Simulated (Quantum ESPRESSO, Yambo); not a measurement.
# A GW run on BaS (Fm-3m) in Yambo, with inputs changed

Aim: change inputs of a GW run on BaS (Fm-3m) and see what moves.

Program: Yambo 5.3.0. Level of theory: PBE and many-body steps on it, plane waves. Results are calculated unless marked as measured.

**1. Set-up**

It takes space group Fm-3m (No. 225, cubic). Conventional cell: a = 6.388 Å, b = 6.388 Å, c = 6.388 Å, α = 90.00°, β = 90.00°, γ = 90.00°. Ba has 6 S at 3.19 Å nearest. Nearest to S lie 6 Ba at 3.19 Å. Farther neighbours and most contacts between anions are not listed.

Coordinates:

```cif
data_structure
_symmetry_space_group_name_H-M 'Fm-3m'
_symmetry_Int_Tables_number 225
_cell_length_a 6.3875
_cell_length_b 6.3875
_cell_length_c 6.3875
_cell_angle_alpha 90.000
_cell_angle_beta 90.000
_cell_angle_gamma 90.000
_cell_volume 260.61
loop_
_atom_site_label
_atom_site_type_symbol
_atom_site_symmetry_multiplicity
_atom_site_Wyckoff_symbol
_atom_site_fract_x
_atom_site_fract_y
_atom_site_fract_z
_atom_site_occupancy
Ba1 Ba 4 a 0.00000 0.00000 0.00000 1
S1 S 4 b 0.50000 0.00000 0.00000 1
```

The cell and positions come from the Crystallography Open Database and are kept as given unless a step says otherwise. Spin-orbit coupling is left out unless a step names it.

**2. Base**

This step: Yambo 5.3.0; G0W0 on PBE, plane waves, norm-conserving pseudopotentials.

G0W0 replaces the xc potential by the self-energy, built once from these orbitals. Only a window of levels is corrected, while the sums run over the empty bands that the input names.

Contents of gw1.in:

```
HF_and_locXC
gw0
dyson
ppa
em1d
rim_cut
RandQpts= 1000000
RandGvec= 1 RL
EXXRLvcs= 40 Ry
VXCRLvcs= 160 Ry
Chimod= "HARTREE"
% BndsRnXp
 1 | 167 |
%
NGsBlkXp= 13 Ry
% LongDrXp
 1 | 1 | 1 |
%
% GbndRnge
 1 | 167 |
%
DysSolver= "n"
ExtendOut
PPAPntXp= 27.21138 eV
% QPkrange
 1 | 1 | 7 | 10 |
 7 | 7 | 7 | 10 |
%
```

Started as:

```
OMP_NUM_THREADS=1 mpirun -n 4 yambo -F gw1.in -J gw1 -C gw1 > gw1.log
```

What it wrote:

```text
 Yambo, version 5.3.0

 [02] CORE Variables Setup
 =========================

  [... cell, symmetries and grids as in the set-up ...]

  [02.05] Energies & Occupations
  ==============================

  [X] === General ===
  [X] Electronic Temperature                        :  0.000000  0.000000 [eV K]
  [X] Bosonic    Temperature                        :  0.000000  0.000000 [eV K]
  [X] Finite Temperature mode                       : no
  [X] El. density                                   :  0.24558E+24 [cm-3]
  [X] Fermi Level                                   :  5.894091 [eV]

  [X] === Gaps and Widths ===
  [X] Conduction Band Min                           :  2.146280 [eV]
  [X] Valence Band Max                              :  0.000000 [eV]
  [X] Filled Bands                                  :   8
  [X] Empty Bands                                   :    9  167
  [X] Direct Gap                                    :  2.272370 [eV]
  [X] Direct Gap localized at k                     :   7
  [X] Indirect Gap                                  :  2.146280 [eV]
  [X] Indirect Gap between kpts                     :   1   7
  [X] Last valence band width                       :  1.057937 [eV]
  [X] 1st conduction band width                     :  3.430145 [eV]

 [03] Transferred momenta grid and indexing
 ==========================================

 IBZ Q-points                                      :   8
 BZ  Q-points                                      :   64

 K/Q-points units:
 rlu = crystal or reduced units; cc = cartesian coordinates; iku = interal k-units

 Q [1]          [rlu]:  0.000000  0.000000  0.000000
 Q [2]          [rlu]:  0.74313E-17  0.74313E-17  0.25000
 Q [3]          [rlu]: -0.14863E-16 -0.14863E-16 -0.50000
 Q [4]          [rlu]:  0.74488E-17  0.25000      0.25000
 Q [5]          [rlu]:  0.16929E-16  0.25000      0.50000
 Q [6]          [rlu]: -0.14863E-16  0.25000     -0.25000
 Q [7]          [rlu]: -0.14898E-16 -0.50000     -0.50000
 Q [8]          [rlu]:  0.250000 -0.500000 -0.250000

 [04] Coloumb potential Random Integration (RIM)
 ===============================================

  [04.01] RIM initialization
  ==========================

  * Diagonal components only detected *

  8 x (sBL volume)        :  0.070521 [a.u.]
  sBZ random points       :  1000000
  Points outside the sBZ  :   7987327
  RL volume               :  0.564170 [a.u.]
  Integrated volume       :  0.565065 [a.u.]

  [04.02] RIM integrals
  =====================

  Gamma point sphere radius             :  0.074942 [a.u.]
  Points outside the sphere             :   799513
  [Int_sBZ(q=0) 1/q^2]*(Vol_sBZ)^(-1/3) =:  7.764325
                                 should be <:  7.795600

  Summary of Coulomb integrals for non-metallic bands |Q|[au] RIM/Bare

  Q [1] 0.100000E-4 0.995988 * Q [2] 0.225398 1.066654
  Q [4] 0.260268 1.065697 * Q [6] 0.368074 1.027401
  Q [5] 0.431605 1.020783 * Q [3] 0.450797 1.018057
  Q [7] 0.520535 1.014668 * Q [8] 0.581976 1.011636

 [05] Dipoles
 ============

  [05.01] Setup: observables and procedures
  =========================================

 [06] Dynamic Dielectric Matrix (PPA)
 ====================================

 [WR./gw1//ndb.pp]---------------------------------------------------------------
  Brillouin Zone Q/K grids (IBZ/BZ)                :    8   64    8   64
  RL vectors                                       :  2421 [WF]
  Coulomb cutoff potential                         : none
  Electronic Temperature                           :  0.000000 [K]
  Bosonic    Temperature                           :  0.000000 [K]
  PPA    diel. fun.  energies                      : Perdew, Burke & Ernzerhof(X)+Perdew, Burke & Ernzerhof(C)
  wavefunctions                                    : Perdew, Burke & Ernzerhof(X)+Perdew, Burke & Ernzerhof(C)
  Global Gauge                                     : length
  X matrix size                                    :   339
  X band range                                     :    1  167
  X e/h energy range                               : -1.000000 -1.000000 [eV]
  X Time ordering                                  : R
  X Hxc Kernel                                     : HARTREE
  X Drude frequency                                :  0.000000  0.000000
  X poles                                          :  100.0000 [o/o]
  RL vectors in the sum                            :  2421
  [r,Vnl] included                                 : yes
  Field direction                                  :  0.577350E-5  0.577350E-5  0.577350E-5
  BZ energy Double Grid                            : no
  BZ energy DbGd points                            : 0
  BZ Q point size factor                           : -1.000000
  X Optical Averaged directions                    : none

 [07] Local Exchange-Correlation + Non-Local Fock
 ================================================

 [VXC] Plane waves :  15065
 [EXS] Plane waves :  1917

 QP @ state[ 1 ] K range:  1  1
 QP @ state[ 1 ] b range:   7  10
 QP @ state[ 2 ] K range:   7   7
 QP @ state[ 2 ] b range:   7  10

 [xc] Functional : Perdew, Burke & Ernzerhof(X)+Perdew, Burke & Ernzerhof(C)
 [xc] LIBXC used to calculate xc functional
  PP Number of Atomic Species                      :  2
  NLCC RL compoments                               :  15065
  PP Number of Atomic Species                      :  2
  NLCC RL compoments                               :  15065

 [xc] E_xc :  -6.043476 [Ha]
      E_xc :  -12.08695 [Ry]

  Local XC kind (lXC) : Perdew, Burke & Ernzerhof(X)+Perdew, Burke & Ernzerhof(C)
  Non-Local XC kind (nlXC) : Hartree-Fock

  Corrections @ K [1] :  [eV]
 <7|nlXC|7> = -15.67957 -0.77659E-18 <7|lXC|7> = -12.60175  0.18882E-15
 <8|nlXC|8> = -15.67959  0.21871E-16 <8|lXC|8> = -12.60175  0.12593E-20
 <9|nlXC|9> = -4.019332  0.51286E-18 <9|lXC|9> = -7.958255 -0.23602E-16
 <10|nlXC|10> = -4.535842 -0.17420E-17 <10|lXC|10> = -8.922664  0.59009E-16

  Corrections @ K [7] :  [eV]
 <7|nlXC|7> = -15.67192 -0.14020E-16 <7|lXC|7> = -12.53318 -0.59005E-16
 <8|nlXC|8> = -15.67182 -0.75708E-17 <8|lXC|8> = -12.53318 -0.14609E-20
 <9|nlXC|9> = -4.204415  0.34193E-17 <9|lXC|9> = -7.957322  0.23609E-16
 <10|nlXC|10> = -6.058089 -0.10042E-17 <10|lXC|10> = -10.95390  0.94408E-16

 [08] Dyson equation: Newton solver
 ==================================

  [08.01] G0W0 (W PPA)
  ====================

  [  GW  ] Bands range     :    1  167
  [GW/PPA] G damping       :  0.100000 [eV]

  QP @ state[ 1 ] K range:  1  1
  QP @ state[ 1 ] b range:   7  10
  QP @ state[ 2 ] K range:   7   7
  QP @ state[ 2 ] b range:   7  10

   Sc/G bands                                       :    1  167
   Sc/G damping                                     :  0.100000 ev
   Sc bands terminator                              : no
   Sx RL components                                 :  1917

   QP @ state[ 1 ] K range                          :  1  1
   QP @ state[ 1 ] b range                          :   7  10
   QP @ state[ 2 ] K range                          :   7   7
   QP @ state[ 2 ] b range                          :   7  10
   GF energies kind                                 : Perdew, Burke & Ernzerhof(X)+Perdew, Burke & Ernzerhof(C)
   GF WF`s kind                                     : Perdew, Burke & Ernzerhof(X)+Perdew, Burke & Ernzerhof(C)
   Xs energies kind                                 : Perdew, Burke & Ernzerhof(X)+Perdew, Burke & Ernzerhof(C)
   Xs WF`s kind                                     : Perdew, Burke & Ernzerhof(X)+Perdew, Burke & Ernzerhof(C)

 [11] Game Over & Game summary
```

The job ended after 1.7 min (4 MPI ranks of Arm Neoverse V2, shared host; peak memory 1.4 GiB; 6.7 min of CPU time).

This step gave:

```
G0W0 gap on the points computed              : 3.572 eV
starting gap on the mesh                     : 2.146 eV
k of the valence top                         : 0, 0, 0
k of the conduction bottom                   : 0, -0.5, -0.5
least direct G0W0 gap on the computed points : 3.717 eV
Z at the valence top                         : 0.7900
Z at the conduction bottom                   : 0.8334
```

The gap on the mesh goes from 2.15 eV to 3.57 eV, a correction of +1.43 eV.

**3. Scissors in G**

gw3.in, as its differences from gw1.in of step 2:

```diff
@@ -28 +28,4 @@
 %
+% GfnQP_E
+ 0.5 | 1.0 | 1.0 |
+%
```

Started as:

```
OMP_NUM_THREADS=1 mpirun -n 4 yambo -F gw3.in -J gw3,gw1_W -C gw3 > gw3.log
```

What it wrote:

```text
 Yambo, version 5.3.0

 [02] CORE Variables Setup
 =========================

  [... cell, symmetries and grids as in the set-up ...]

  [02.05] Energies & Occupations
  ==============================

  [X] === General ===
  [X] Electronic Temperature                        :  0.000000  0.000000 [eV K]
  [X] Bosonic    Temperature                        :  0.000000  0.000000 [eV K]
  [X] Finite Temperature mode                       : no
  [X] El. density                                   :  0.24558E+24 [cm-3]
  [X] Fermi Level                                   :  5.894091 [eV]

  [X] === Gaps and Widths ===
  [X] Conduction Band Min                           :  2.146280 [eV]
  [X] Valence Band Max                              :  0.000000 [eV]
  [X] Filled Bands                                  :   8
  [X] Empty Bands                                   :    9  167
  [X] Direct Gap                                    :  2.272370 [eV]
  [X] Direct Gap localized at k                     :   7
  [X] Indirect Gap                                  :  2.146280 [eV]
  [X] Indirect Gap between kpts                     :   1   7
  [X] Last valence band width                       :  1.057937 [eV]
  [X] 1st conduction band width                     :  3.430145 [eV]

 [03] Transferred momenta grid and indexing
 ==========================================

 IBZ Q-points                                      :   8
 BZ  Q-points                                      :   64

 K/Q-points units:
 rlu = crystal or reduced units; cc = cartesian coordinates; iku = interal k-units

 Q [1]          [rlu]:  0.000000  0.000000  0.000000
 Q [2]          [rlu]:  0.74313E-17  0.74313E-17  0.25000
 Q [3]          [rlu]: -0.14863E-16 -0.14863E-16 -0.50000
[...]
[G+QP] Indirect Gap between kpts                  :   1   7
  [G+QP] Last valence band width                    :  1.057937 [eV]
  [G+QP] 1st conduction band width                  :  3.430145 [eV]

  [coarse-grid] Minimum Bare Gap        [ev]:  2.146280
  [coarse-grid] Minimum Gap Correction  [ev]:  0.500000

  Eqp @ K [1]
   -26.054      -11.096      -11.096      -11.096      -10.333     -0.36462E-09 -0.25729E-09   0.0000
    4.12583   4.40611   4.40611   4.40611   5.33013   5.33013   9.05574  15.21718
  Eqp @ K [2]
  -26.03225 -11.82731 -11.11473 -11.11473  -9.55549  -1.12801  -0.60809  -0.60809
[...]
Eqp @ K [3]
[...]
Eqp @ K [4]
[...]
Eqp @ K [5]
[...]
[... 2 further k-points ...]
  Eqp @ K [8]
  -25.99635 -11.63157 -11.43545 -11.43545  -9.70100  -1.09526  -0.46851  -0.46851
    4.80218   4.80218   6.82622   7.40234   8.05932  10.06321  11.07239  11.07239

 [06] Dipoles
 ============

  [06.01] Setup: observables and procedures
  =========================================

 [07] Dynamic Dielectric Matrix (PPA)
 ====================================

   Sc/G bands                                       :    1  167
   Sc/G damping                                     :  0.100000 ev
   Sc bands terminator                              : no
   Sx RL components                                 :  1917

   QP @ state[ 1 ] K range                          :  1  1
   QP @ state[ 1 ] b range                          :   7  10
   QP @ state[ 2 ] K range                          :   7   7
   QP @ state[ 2 ] b range                          :   7  10
   GF energies kind                                 : Perdew, Burke & Ernzerhof(X)+Perdew, Burke & Ernzerhof(C)+ user defined corrections @E
   GF WF`s kind                                     : Perdew, Burke & Ernzerhof(X)+Perdew, Burke & Ernzerhof(C)
   Xs energies kind                                 : Perdew, Burke & Ernzerhof(X)+Perdew, Burke & Ernzerhof(C)
   Xs WF`s kind                                     : Perdew, Burke & Ernzerhof(X)+Perdew, Burke & Ernzerhof(C)

 [12] Game Over & Game summary
```

Elapsed: 68 s, on 4 MPI ranks; peak memory 1.3 GiB; 4.5 min of CPU time.

This step gave:

```yaml
g0w0_gap_on_the_points_computed: 3.620 eV
starting_gap_on_the_mesh: 2.146 eV
k_of_the_valence_top: 0, 0, 0
k_of_the_conduction_bottom: 0, -0.5, -0.5
least_direct_g0w0_gap_on_the_computed_points: 3.766 eV
z_at_the_valence_top: 0.7910
z_at_the_conduction_bottom: 0.8386
```

The program's own table gives 3.701 eV, which is too large where the input levels are shifted: this version takes Σc at the unshifted level E₀, yet steps from the shifted one. The value above is the Newton step from E₀, E₀ + Z(Σc + Σx − Vxc), rebuilt from the printed columns.

**4. Pole fitted at another frequency**

gw4.in, as its differences from gw3.in of step 3:

```diff
@@ -23,3 +23,3 @@
 ExtendOut
-PPAPntXp= 27.21138 eV
+PPAPntXp= 50 eV
 % QPkrange
@@ -28,4 +28 @@
 %
-% GfnQP_E
- 0.5 | 1.0 | 1.0 |
-%
```

Started as:

```
OMP_NUM_THREADS=1 mpirun -n 4 yambo -F gw4.in -J gw4 -C gw4 > gw4.log
```

What it wrote:

```text
 Yambo, version 5.3.0

 [02] CORE Variables Setup
 =========================

  [... cell, symmetries and grids as in the set-up ...]

  [02.05] Energies & Occupations
  ==============================

  [X] === General ===
  [X] Electronic Temperature                        :  0.000000  0.000000 [eV K]
  [X] Bosonic    Temperature                        :  0.000000  0.000000 [eV K]
  [X] Finite Temperature mode                       : no
  [X] El. density                                   :  0.24558E+24 [cm-3]
[...]
QP @ state[ 1 ] b range                          :   7  10
   QP @ state[ 2 ] K range                          :   7   7
   QP @ state[ 2 ] b range                          :   7  10
   GF energies kind                                 : Perdew, Burke & Ernzerhof(X)+Perdew, Burke & Ernzerhof(C)
   GF WF`s kind                                     : Perdew, Burke & Ernzerhof(X)+Perdew, Burke & Ernzerhof(C)
   Xs energies kind                                 : Perdew, Burke & Ernzerhof(X)+Perdew, Burke & Ernzerhof(C)
   Xs WF`s kind                                     : Perdew, Burke & Ernzerhof(X)+Perdew, Burke & Ernzerhof(C)

 [11] Game Over & Game summary
```

Wall time 1.7 min (4 MPI ranks); peak memory 1.4 GiB; 6.6 min of CPU time.

Numbers from this step:

```
G0W0 gap on the points computed              : 3.600 eV
starting gap on the mesh                     : 2.146 eV
k of the valence top                         : 0, 0, 0
k of the conduction bottom                   : 0, -0.5, -0.5
least direct G0W0 gap on the computed points : 3.745 eV
```

Against G0W0 in Yambo (4×4×4 mesh, 167 bands, screening to 176.9 eV, Godby-Needs plasmon pole), the gap moves by +0.027 eV.

**5. No random integration**

gw5.in, as its differences from gw4.in of step 4:

```diff
@@ -6,3 +6,3 @@
 rim_cut
-RandQpts= 1000000
+RandQpts= 0
 RandGvec= 1 RL
@@ -23,3 +23,3 @@
 ExtendOut
-PPAPntXp= 50 eV
+PPAPntXp= 27.21138 eV
 % QPkrange
```

Started as:

```
OMP_NUM_THREADS=1 mpirun -n 4 yambo -F gw5.in -J gw5,gw1_W -C gw5 > gw5.log
```

What it wrote:

```text
 Yambo, version 5.3.0

 [02] CORE Variables Setup
 =========================

  [... cell, symmetries and grids as in the set-up ...]

  [02.05] Energies & Occupations
  ==============================

  [X] === General ===
  [X] Electronic Temperature                        :  0.000000  0.000000 [eV K]
  [X] Bosonic    Temperature                        :  0.000000  0.000000 [eV K]
  [X] Finite Temperature mode                       : no
  [X] El. density                                   :  0.24558E+24 [cm-3]
  [X] Fermi Level                                   :  5.894091 [eV]

  [X] === Gaps and Widths ===
  [X] Conduction Band Min                           :  2.146280 [eV]
  [X] Valence Band Max                              :  0.000000 [eV]
  [X] Filled Bands                                  :   8
  [X] Empty Bands                                   :    9  167
  [X] Direct Gap                                    :  2.272370 [eV]
  [X] Direct Gap localized at k                     :   7
  [X] Indirect Gap                                  :  2.146280 [eV]
  [X] Indirect Gap between kpts                     :   1   7
  [X] Last valence band width                       :  1.057937 [eV]
  [X] 1st conduction band width                     :  3.430145 [eV]

 [03] Transferred momenta grid and indexing
 ==========================================

 IBZ Q-points                                      :   8
 BZ  Q-points                                      :   64

 K/Q-points units:
 rlu = crystal or reduced units; cc = cartesian coordinates; iku = interal k-units

 Q [1]          [rlu]:  0.000000  0.000000  0.000000
 Q [2]          [rlu]:  0.74313E-17  0.74313E-17  0.25000
 Q [3]          [rlu]: -0.14863E-16 -0.14863E-16 -0.50000
[...]
Q [7]          [rlu]: -0.14898E-16 -0.50000     -0.50000
 Q [8]          [rlu]:  0.250000 -0.500000 -0.250000

 [04] Dipoles
 ============

  [04.01] Setup: observables and procedures
  =========================================

 [05] Dynamic Dielectric Matrix (PPA)
 ====================================

   Sc/G bands                                       :    1  167
   Sc/G damping                                     :  0.100000 ev
   Sc bands terminator                              : no
   Sx RL components                                 :  1917

   QP @ state[ 1 ] K range                          :  1  1
   QP @ state[ 1 ] b range                          :   7  10
   QP @ state[ 2 ] K range                          :   7   7
   QP @ state[ 2 ] b range                          :   7  10
   GF energies kind                                 : Perdew, Burke & Ernzerhof(X)+Perdew, Burke & Ernzerhof(C)
   GF WF`s kind                                     : Perdew, Burke & Ernzerhof(X)+Perdew, Burke & Ernzerhof(C)
   Xs energies kind                                 : Perdew, Burke & Ernzerhof(X)+Perdew, Burke & Ernzerhof(C)
   Xs WF`s kind                                     : Perdew, Burke & Ernzerhof(X)+Perdew, Burke & Ernzerhof(C)

 [10] Game Over & Game summary
```

Elapsed: 68 s, on 4 MPI ranks; peak memory 1.3 GiB; 4.5 min of CPU time.

Numbers from this step:

```yaml
g0w0_gap_on_the_points_computed: 3.524 eV
starting_gap_on_the_mesh: 2.146 eV
k_of_the_valence_top: 0, 0, 0
k_of_the_conduction_bottom: 0, -0.5, -0.5
least_direct_g0w0_gap_on_the_computed_points: 3.668 eV
z_at_the_valence_top: 0.7938
z_at_the_conduction_bottom: 0.8376
```

(Part 1 of 2 ends here.)

[Paths, hosts, dates, memory and timing lines, banners, echoed tables and standing remarks are left out of the program output.]

[Logs are printed without paths, hosts, clocks, repeated set-up lines and the standing remarks that a program may print on its own settings, such as how far it seeks lower states.]

[Runs of the session that timed out or met a known fault of the program may be left out.]

[Hosts, paths, dates, database ids (printed as entryN), source tags and the programs' standing remarks are cut or masked in the printed files.]

[This study's Quantum ESPRESSO runs used version 7.5.]
